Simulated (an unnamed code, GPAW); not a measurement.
# Polarisability and absorbance of two-dimensional BiS (model structure)

A sheet has no bulk dielectric constant, so the results for BiS (model structure) are given per area. The structure is a model built here, which may or may not match a known phase. The cell is first relaxed with the unnamed code.

Method: DFT, PBE, plane-wave PAW (GPAW data sets), scalar-relativistic, RPA, optical limit, in GPAW 26.7.0.

**1. The structure**

The cell holds 4 atoms: 2 Bi and 2 S. Cell: a = 4.041 Å, b = 4.041 Å, c = 30.243 Å, α = 90.0°, β = 90.0°, γ = 87.2°. All Se replaced by S in a single layer of BiSe. Vacuum lies along c. The height across the vacuum is the one that the program set for its solve, not the one typed.

**2. Relaxation**

The structure was built or cut out here, so it is relaxed before any spectrum is computed.

This step: DFT, PBE, plane-wave PAW, default files, scalar-relativistic, relaxation (unnamed code).

Input file input.yaml:

```yaml
crystal:
  lattice:
    - [4.04101305, 0.0, 0.0]
    - [0.20037739, 4.03604204, 0.0]
    - [0.0, 0.0, 19.3923721]
  atoms:
    - { symbol: Bi, position: [0.0, 0.0, 0.58306069] }
    - { symbol: Bi, position: [0.44455791, 0.44455791, 0.41693931] }
    - { symbol: S, position: [0.96915538, 0.96915538, 0.44557899] }
    - { symbol: S, position: [0.47540253, 0.47540253, 0.55442101] }
  periodic: [true, true, false]
kpoints:
  mp_grid: { grid: [6, 6, 1] }
scf:
  occupations: { method: fermi_dirac, width: 0.05 }
hamiltonian:
  xc: pbe
output:
  forces: true
  stress: true
relax:
  f_tol: 0.02
  max_steps: 50
  cell: {}
```

Run with:

```sh
$ dft run input.yaml --threads 1 --pin off --max-ram 4096MiB --backend cpu --events-out ev --progress --plain --runs-dir out
```

Numbers of over 12 decimals in the logs are rounded to 6 here.

The log of the run:

```text
Warning: crystal.periodic: the lattice vector that does not repeat stood 0.000° off the slab's normal, 19.392 Å along it as the deck builds it. The run solves the slab on a vector along the normal, 30.243 Å long, with every atom where it was (on the deck's vector they left 16.17 Å outside them, and the widest stretch free of ions among them is 2.11 Å). A fractional position that the run reports is one of the run's ce [...]
crystal.periodic: the lattice vector that does not repeat stood 0.000° off the slab's normal, 19.392 Å along it as the deck builds it. The run solves the slab on a vector along the normal, 30.243 Å long, with every atom where it was (on the deck's vector they left 16.17 Å outside them, and the widest stretch free of ions among them is 2.11 Å). A fractional position that the run reports is one of the run's cell, which [...]
Engine: dft, aarch64-unknown-linux-gnu
Pseudopotentials: kind: paw
Pseudopotential: Bi, paw, valence charge 15, recommended cutoff 420 eV (normal), Bi.paw
Pseudopotential: S, paw, valence charge 6, recommended cutoff 420 eV (normal), S.paw
Functional definition: PBE
  parameter kappa = 0.804
  parameter beta = 0.066725
  exchange = pbe_x(kappa = kappa, mu = beta*pi^2/3)
  correlation = pbe_c(beta = beta)
Crystal: 4 atoms, lattice volume = 493.254 Å³
Basis set: ecut = 420 eV, 9657 PW (Γ), exchange–correlation on 60×60×432 points (8 copies of the dense FFT grid, shifted against one another)
Bands: 26, of which v1, the nominal top of the filled ones, is band 21 counted from 1 (20 counted from 0)
Symmetry: 4 space group operations
Space group: C2/m (ITA 12), of the structure as read, at distance tolerance 7.9e-5 Å
k-points: 13 of 36
Non-local potential: Bi, projectors of the file, l = 0: 2, l = 1: 2, l = 2: 2, l = 3: 2
Non-local potential: S, projectors of the file, l = 0: 2, l = 1: 2, l = 2: 2
PAW form: soft (Blöchl's): semilocal exchange-correlation on the pseudo side does not see the compensation charge
PAW one-centre angular grid: Bi, 590 points (default); XC on 64 Gauss nodes
PAW one-centre angular grid: S, 110 points (default); XC on 64 Gauss nodes
Initial density: superposition of atomic densities (neutral atoms: chi_scale 0, normalization atom), corrected by the library's trained network
Initial wavefunctions: pseudopotential atomic-orbital guess
Functional: x = pbe(κ = 0.804, μ = 0.219515), c = pbe(β = 0.066725)
SCF iter   1: F=—  HF=-26597.093442 eV  |F-HF|=—  |Δ(HF+E_count)|=         —  Δρ=1.21e-3  dr2=1.48e-2  ethr=1.77e-3  ⟨swp⟩=16.8  Hψ=2675  notcnv=0
preconditioner: auto → LDOS  [insulator: Δε(μ)=0.146 eV  Ē_g=8.411 eV  σ=0.050 eV  W_gap=0.57  n_scr=52 (ndim 8)  ℏωp=7.8 eV  f_vac=0.744  D(μ)=1.59/eV (n_scr^D=6)  ε∞_Penn≈1.9  β→1.0]
SCF iter   2: F=—  HF=-26597.095553 eV  |F-HF|=—  |Δ(HF+E_count)|=   2.11e-3  Δρ=6.88e-4  dr2=4.22e-3  ethr=3.53e-5  ⟨swp⟩=4.1  Hψ=1006  notcnv=0  defer=3
SCF iter   3: F=—  HF=-26597.095178 eV  |F-HF|=—  |Δ(HF+E_count)|=   3.75e-4  Δρ=3.25e-4  dr2=1.42e-3  ethr=1.01e-5  ⟨swp⟩=2.8  Hψ=709  notcnv=0  defer=3
SCF iter   4: F=—  HF=-26597.094930 eV  |F-HF|=—  |Δ(HF+E_count)|=   2.48e-4  Δρ=1.13e-4  dr2=1.78e-4  ethr=3.38e-6  ⟨swp⟩=3.7  Hψ=733  notcnv=0  defer=3
SCF iter   5: F=—  HF=-26597.094905 eV  |F-HF|=—  |Δ(HF+E_count)|=   2.52e-5  Δρ=3.20e-5  dr2=1.77e-5  ethr=4.25e-7  ⟨swp⟩=3.3  Hψ=693  notcnv=0  defer=3
SCF iter   6: F=—  HF=-26597.095125 eV  |F-HF|=—  |Δ(HF+E_count)|=   2.20e-4  Δρ=7.52e-6  dr2=8.62e-7  ethr=4.21e-8  ⟨swp⟩=3.7  Hψ=773  notcnv=0  defer=3
SCF iter   7: F=-26597.095125 eV  HF=-26597.095125 eV  |F-HF|=1.09e-8  |Δ(HF+E_count)|=   2.76e-8  Δρ=1.21e-6  dr2=7.86e-9  ethr=2.38e-10  ⟨swp⟩=5.6  Hψ=2188  notcnv=0
SCF 1 converged in 7 iterations: F = -26597.095125 eV  dr2 = 7.86e-9
  greatest PAW one-centre occupation: 0.989 electrons in one spin orbital (limit 2), on the Bi atom at site 1 (counted from 0), in its partial waves of l = 2
relax step   1: F+E_penalty+E_count = -26597.09512541 eV  Δ(F+E_penalty+E_count) = +0.000e0 eV  max|allowed force component| = 7.321e-1 eV/Å  Δτ_max = 0.0000 Å  P = +1.138 N/m  Ω = 493.254 Å³  fix = [c, alpha, beta]  reactions: c +0.000 N/m; alpha +0.000, beta +0.000 N/m/rad  (7 SCF iters, dr2 threshold 1.00e-7 eV, accepted)
Crystal: 4 atoms, lattice volume = 504.019 Å³
Basis set: ecut = 420 eV, 9841 PW (Γ), exchange–correlation on 60×60×432 points (8 copies of the dense FFT grid, shifted against one another)
Initial density: handed on by an earlier stage of this run
Initial wavefunctions: those handed on with the density
iter 1 solved again at ethr=2.02e-4 eV; its pass at ethr=3.10e-3 eV (dr2=8.47e-2 eV) is discarded
SCF iter   1: F=—  HF=-26597.274006 eV  |F-HF|=—  |Δ(HF+E_count)|=         —  Δρ=3.15e-3  dr2=8.46e-2  ethr=2.02e-4  ⟨swp⟩=2.8  Hψ=2630  notcnv=0
preconditioner: auto → LDOS  [insulator: Δε(μ)=0.229 eV  Ē_g=8.257 eV  σ=0.050 eV  W_gap=0.72  n_scr=52 (ndim 8)  ℏωp=7.8 eV  f_vac=0.740  D(μ)=1.22/eV (n_scr^D=6)  ε∞_Penn≈1.9  β→1.0]
SCF iter   2: F=—  HF=-26597.262794 eV  |F-HF|=—  |Δ(HF+E_count)|=   1.12e-2  Δρ=1.51e-3  dr2=2.34e-2  ethr=2.01e-4  ⟨swp⟩=3.7  Hψ=694  notcnv=0
SCF iter   3: F=—  HF=-26597.258709 eV  |F-HF|=—  |Δ(HF+E_count)|=   4.09e-3  Δρ=5.33e-4  dr2=3.60e-3  ethr=5.57e-5  ⟨swp⟩=3.4  Hψ=724  notcnv=0
SCF iter   4: F=—  HF=-26597.257886 eV  |F-HF|=—  |Δ(HF+E_count)|=   8.24e-4  Δρ=1.15e-4  dr2=1.37e-4  ethr=8.58e-6  ⟨swp⟩=3.4  Hψ=671  notcnv=0
SCF iter   5: F=—  HF=-26597.258096 eV  |F-HF|=—  |Δ(HF+E_count)|=   2.10e-4  Δρ=4.15e-5  dr2=1.98e-5  ethr=3.27e-7  ⟨swp⟩=3.3  Hψ=739  notcnv=0  defer=1
SCF iter   6: F=—  HF=-26597.258096 eV  |F-HF|=—  |Δ(HF+E_count)|=   2.60e-7  Δρ=1.18e-5  dr2=9.83e-7  ethr=4.71e-8  ⟨swp⟩=3.3  Hψ=727  notcnv=0  defer=1
SCF iter   7: F=-26597.258097 eV  HF=-26597.258097 eV  |F-HF|=5.99e-8  |Δ(HF+E_count)|=   5.17e-7  Δρ=3.94e-6  dr2=1.09e-7  ethr=9.52e-10  ⟨swp⟩=7.4  Hψ=1771  notcnv=0
SCF 2 converged in 7 iterations: F = -26597.258097 eV  dr2 = 1.09e-7
relax step   2: F+E_penalty+E_count = -26597.25809699 eV  Δ(F+E_penalty+E_count) = -1.630e-1 eV  max|allowed force component| = 1.239e-1 eV/Å  Δτ_max = 0.1965 Å  P = -1.096 N/m  Ω = 504.019 Å³  energy of the carried Pulay correction = -3.745e-4 eV  fix = [c, alpha, beta]  reactions: c -0.000 N/m; alpha -0.000, beta -0.000 N/m/rad  (7 SCF iters, dr2 threshold 4.00e-7 eV, accepted)
Crystal: 4 atoms, lattice volume = 495.434 Å³
Basis set: ecut = 420 eV, 9689 PW (Γ), exchange–correlation on 60×60×432 points (8 copies of the dense FFT grid, shifted against one another)
iter 1 solved again at ethr=1.78e-5 eV; its pass at ethr=3.10e-3 eV (dr2=7.50e-3 eV) is discarded
SCF iter   1: F=—  HF=-26597.288660 eV  |F-HF|=—  |Δ(HF+E_count)|=         —  Δρ=1.12e-3  dr2=7.44e-3  ethr=1.78e-5  ⟨swp⟩=4.0  Hψ=2923  notcnv=0
preconditioner: auto → LDOS  [insulator: Δε(μ)=0.322 eV  Ē_g=8.323 eV  σ=0.050 eV  W_gap=0.84  n_scr=52 (ndim 8)  ℏωp=7.8 eV  f_vac=0.737  D(μ)=1.09/eV (n_scr^D=6)  ε∞_Penn≈1.9  β→1.0]
SCF iter   2: F=—  HF=-26597.288238 eV  |F-HF|=—  |Δ(HF+E_count)|=   4.22e-4  Δρ=4.97e-4  dr2=2.10e-3  ethr=1.77e-5  ⟨swp⟩=3.6  Hψ=775  notcnv=0
SCF iter   3: F=—  HF=-26597.287793 eV  |F-HF|=—  |Δ(HF+E_count)|=   4.45e-4  Δρ=1.69e-4  dr2=2.86e-4  ethr=5.01e-6  ⟨swp⟩=3.4  Hψ=761  notcnv=0
SCF iter   4: F=—  HF=-26597.287863 eV  |F-HF|=—  |Δ(HF+E_count)|=   6.97e-5  Δρ=4.19e-5  dr2=1.12e-5  ethr=6.82e-7  ⟨swp⟩=2.8  Hψ=706  notcnv=0
SCF iter   5: F=—  HF=-26597.287861 eV  |F-HF|=—  |Δ(HF+E_count)|=   1.51e-6  Δρ=1.09e-5  dr2=1.22e-6  ethr=2.66e-8  ⟨swp⟩=3.4  Hψ=822  notcnv=0
SCF iter   6: F=-26597.287861 eV  HF=-26597.287861 eV  |F-HF|=3.75e-8  |Δ(HF+E_count)|=   3.18e-7  Δρ=3.35e-6  dr2=8.32e-8  ethr=9.52e-10  ⟨swp⟩=7.2  Hψ=1722  notcnv=0
SCF 3 converged in 6 iterations: F = -26597.287861 eV  dr2 = 8.32e-8
relax step   3: F+E_penalty+E_count = -26597.28786137 eV  Δ(F+E_penalty+E_count) = -2.976e-2 eV  max|allowed force component| = 8.636e-2 eV/Å  Δτ_max = 0.0551 Å  P = -0.624 N/m  Ω = 495.434 Å³  energy of the carried Pulay correction = -7.652e-5 eV  fix = [c, alpha, beta]  reactions: c -0.000 N/m; alpha -0.000, beta -0.000 N/m/rad  (6 SCF iters, dr2 threshold 4.00e-7 eV, accepted)
[...]
relax step   4: F+E_penalty+E_count = -26597.29966850 eV  Δ(F+E_penalty+E_count) = -1.181e-2 eV  max|allowed force component| = 4.445e-2 eV/Å  Δτ_max = 0.0432 Å  P = +0.233 N/m  Ω = 485.338 Å³  energy of the carried Pulay correction = +2.806e-4 eV  fix = [c, alpha, beta]  reactions: c +0.000 N/m; alpha -0.000, beta -0.000 N/m/rad  (5 SCF iters, dr2 threshold 4.00e-7 eV, accepted)
[...]
relax step   5: F+E_penalty+E_count = -26597.30104527 eV  Δ(F+E_penalty+E_count) = -1.377e-3 eV  max|allowed force component| = 1.826e-2 eV/Å  Δτ_max = 0.0242 Å  P = +0.214 N/m  Ω = 488.084 Å³  energy of the carried Pulay correction = +1.828e-4 eV  fix = [c, alpha, beta]  reactions: c +0.000 N/m; alpha +0.000, beta +0.000 N/m/rad  (5 SCF iters, dr2 threshold 1.23e-7 eV, accepted)
[...]
relax step   6: F+E_penalty+E_count = -26597.30285556 eV  Δ(F+E_penalty+E_count) = -1.810e-3 eV  max|allowed force component| = 1.270e-2 eV/Å  Δτ_max = 0.0115 Å  P = +0.060 N/m  Ω = 488.552 Å³  energy of the carried Pulay correction = +1.662e-4 eV  fix = [c, alpha, beta]  reactions: c +0.000 N/m; alpha +0.000, beta +0.000 N/m/rad  (5 SCF iters, dr2 threshold 4.00e-7 eV, accepted)
[...]
relax step   7: F+E_penalty+E_count = -26597.30318089 eV  Δ(F+E_penalty+E_count) = -3.253e-4 eV  max|allowed force component| = 7.354e-3 eV/Å  Δτ_max = 0.0088 Å  P = -0.002 N/m  Ω = 489.989 Å³  energy of the carried Pulay correction = +1.152e-4 eV  fix = [c, alpha, beta]  reactions: c -0.000 N/m; alpha -0.000, beta -0.000 N/m/rad  (5 SCF iters, dr2 threshold 4.86e-8 eV, accepted)
Basis set: ecut = 420 eV, 9573 PW (Γ), exchange–correlation on 54×54×432 points (8 copies of the dense FFT grid, shifted against one another)
Initial wavefunctions: pseudopotential atomic-orbital guess (no wavefunctions were taken with the density)
iter 1 solved again at ethr=3.06e-7 eV; its pass at ethr=3.10e-3 eV (dr2=1.28e-4 eV) is discarded
SCF iter   1: F=—  HF=-26597.301954 eV  |F-HF|=—  |Δ(HF+E_count)|=         —  Δρ=3.89e-5  dr2=3.00e-7  ethr=3.06e-7  ⟨swp⟩=6.5  Hψ=4122  notcnv=0
preconditioner: auto → LDOS  [insulator: Δε(μ)=0.410 eV  Ē_g=8.367 eV  σ=0.050 eV  W_gap=0.85  n_scr=52 (ndim 8)  ℏωp=7.9 eV  f_vac=0.737  D(μ)=1.02/eV (n_scr^D=4)  ε∞_Penn≈1.9  β→1.0]
SCF iter   2: F=—  HF=-26597.303075 eV  |F-HF|=—  |Δ(HF+E_count)|=   1.12e-3  Δρ=2.08e-6  dr2=6.43e-8  ethr=7.15e-10  ⟨swp⟩=4.8  Hψ=1064  notcnv=0
SCF iter   3: F=—  HF=-26597.303074 eV  |F-HF|=—  |Δ(HF+E_count)|=   1.20e-6  Δρ=1.18e-6  dr2=1.54e-8  ethr=1.53e-10  ⟨swp⟩=4.0  Hψ=751  notcnv=0
SCF iter   4: F=—  HF=-26597.303075 eV  |F-HF|=—  |Δ(HF+E_count)|=   1.11e-6  Δρ=4.15e-7  dr2=1.67e-9  ethr=3.66e-11  ⟨swp⟩=3.4  Hψ=763  notcnv=0
SCF iter   5: F=—  HF=-26597.303075 eV  |F-HF|=—  |Δ(HF+E_count)|=   5.89e-8  Δρ=1.35e-7  dr2=1.23e-10  ethr=3.97e-12  ⟨swp⟩=3.1  Hψ=728  notcnv=0
SCF iter   6: F=-26597.303075 eV  HF=-26597.303075 eV  |F-HF|=4.68e-9  |Δ(HF+E_count)|=   1.88e-8  Δρ=2.54e-8  dr2=2.79e-12  ethr=1.00e-12  ⟨swp⟩=10.8  Hψ=2416  notcnv=0
SCF 8 converged in 6 iterations: F = -26597.303075 eV  dr2 = 2.79e-12
relax step   8: F+E_penalty+E_count = -26597.30307531 eV  Δ(F+E_penalty+E_count) = +1.056e-4 eV  max|allowed force component| = 7.349e-3 eV/Å  Δτ_max = 0.0000 Å  P = -0.003 N/m  Ω = 489.989 Å³  fix = [c, alpha, beta]  reactions: c -0.000 N/m; alpha -0.000, beta -0.000 N/m/rad  stress off target by 4.23e-2 N/m on what of the cell is left free  SCF on the basis re-selected at this cell (its energy is not comparable with the rows above)  (6 SCF iters)
basis re-selected at this cell: Δ(F+E_penalty+E_count) = +1.056e-4 eV, ΔP = -0.000 N/m vs the last step (what re-selecting the basis moved, of the pressure what is left beyond the Pulay correction that the steps carried, after the strain that the cell walked since its last selection, with what the two solves' SCF thresholds leave and, on support functions, any second-order correction that the steps lacked; it is no measure of the basis error at this ecutwfc). The dense FFT grid was sized anew with the basis: this SCF ran on 27×27×216 points, the steps before it on 30×30×216, so part of this shift can come from that change (see relax.cell in the input reference). [rest of the remark cut]
SCF converged after 6 iterations
Free energy (F): -26597.303075 eV
Harris-Foulkes:  -26597.303075 eV  (|F-HF|=4.68e-9)
Internal energy: -26597.293141 eV  (E = F + TS)
E sigma→0 (E₀):  -26597.298108 eV
Entropy (-TS):   -0.009934 eV (-2.484 meV/atom)
Fermi energy:    -4.017447 eV
--- Per-component energies (eV) ---
  E_band       = -781.207307
  E_kinetic    = 812.745500
  E_local      = -59030.206164  (includes V_loc(G=0)·N_el)
  E_nonlocal   = 1180.107243
  E_hartree    = 28649.649868
  E_xc         = -495.502721
  E_vxc        = -461.278631  (∫ρ·V_xc dr)
  E_paw        = -22526.325145  (= ΣΔE_a)
  E_vpaw       = -581.874186  (= ΣTr[D̂ρ^β])
  E_aug_tail   = -0.000868  (compensation charges beyond the density's cutoff)
  E_ewald      = 24812.239145
  E_smearing   = -0.009934  (= −TS)
  E_closure    = -0.000000  (closes the sum)
  Σ components = -26597.303075   (vs F -26597.303075, Δ=0.00e0)
--- Forces (eV/Å), atoms counted from 1 ---
  atom   1  Bi    -0.00318325    -0.00302914     0.00734917
  atom   2  Bi     0.00318325     0.00302914    -0.00734917
  atom   3  S     -0.00528197    -0.00502625     0.00230493
  atom   4  S      0.00528197     0.00502625    -0.00230493
  max |Σ_I F_I| component: 4.34e-19 eV/Å
--- 2D stress c σ (N/m, compression-positive) ---
       -0.000578       0.039660       0.000000
        0.039660      -0.004516      -0.000000
        0.000000      -0.000000      -0.000000
  P = ½ c Tr σ = -0.0025 N/m
--- Relaxed structure (7 steps of the walk, 7 accepted, 1 SCFs on fresh bases) ---
  F+E_penalty+E_count = -26597.30307531 eV   max|allowed force component| = 7.349e-3 eV/Å   (the final SCF, on the basis selected at the relaxed cell)
  cell:  # Å, volume = 489.9888 Å³
    - [4.024555, -0.076240, 0]
    - [0.123416, 4.023384, 0]
    - [0, 0, 30.242975]
  atoms:
    - { symbol: Bi, position: [-0.012750, -0.012750, 0.376442] }
    - { symbol: Bi, position: [0.457308, 0.457308, 0.264777] }
    - { symbol: S, position: [0.991080, 0.991080, 0.279437] }
    - { symbol: S, position: [0.453478, 0.453478, 0.361783] }
```

Run time: 67 s. Hardware: 1 thread of Arm Neoverse V2, shared host; peak memory 0.62 GiB.

With the open boundary the program solves in a cell lengthened to 30.2 Å along the normal; volumes below are of that cell.

Relaxation path:

| step | energy less that of the first step (eV) | largest force component (eV/Å) | volume (Å³) |
| --- | --- | --- | --- |
| 1 | 0.0000 | 0.7321 | 493.25 |
| 2 | -0.1630 | 0.1239 | 504.02 |
| 3 | -0.1927 | 0.0864 | 495.43 |
| 4 | -0.2045 | 0.0444 | 485.34 |
| 5 | -0.2059 | 0.0183 | 488.08 |
| 6 | -0.2077 | 0.0127 | 488.55 |
| 7 | -0.2081 | 0.0074 | 489.99 |
| 8* | -0.2079 | 0.0073 | 489.99 |

Relaxation steps marked * repeat the geometry before them on a plane-wave basis chosen anew for their cell, so energy and pressure can jump there.

The run keeps the 4 symmetry operations that it works with, so distortions that break them were not tested.

| cell as run | before | after | change |
| --- | --- | --- | --- |
| a (Å) | 4.041 | 4.025 | -0.4 % |
| b (Å) | 4.041 | 4.025 | -0.4 % |
| γ (°) | 87.16 | 89.33 | +2.5 % |

The atoms that moved most (Å, along periodic axes as changes of fractional coordinates times the final cell, across vacuum about the mean position):

| atom | dx | dy | dz | length |
| --- | --- | --- | --- | --- |
| S3 | 0.091 | 0.087 | -0.190 | 0.228 |
| S4 | -0.091 | -0.087 | 0.190 | 0.228 |
| Bi1 | -0.053 | -0.050 | 0.078 | 0.107 |
| Bi2 | 0.053 | 0.050 | -0.078 | 0.107 |

The relaxed structure:

```
Bi S
1.0
     4.02455   -0.07624    0.00000
     0.12342    4.02338    0.00000
     0.00000    0.00000   30.24298
Bi S
2 2
Direct
  0.98725 0.98725 0.37644
  0.45731 0.45731 0.26478
  0.99108 0.99108 0.27944
  0.45348 0.45348 0.36178
```

The relaxation ends with a largest force component of 0.0073 eV/Å.

[end of part 1 of 2]

[Machine, clock and banner lines and Python warnings are left out of the logs.]

[Logs are printed without paths, hosts, clocks, repeated set-up lines and the standing remarks that a program may print on its own settings, such as how far it seeks lower states.]

[Hosts, paths, dates, database ids (printed as entryN), source tags and the programs' standing remarks are cut or masked in the printed files.]
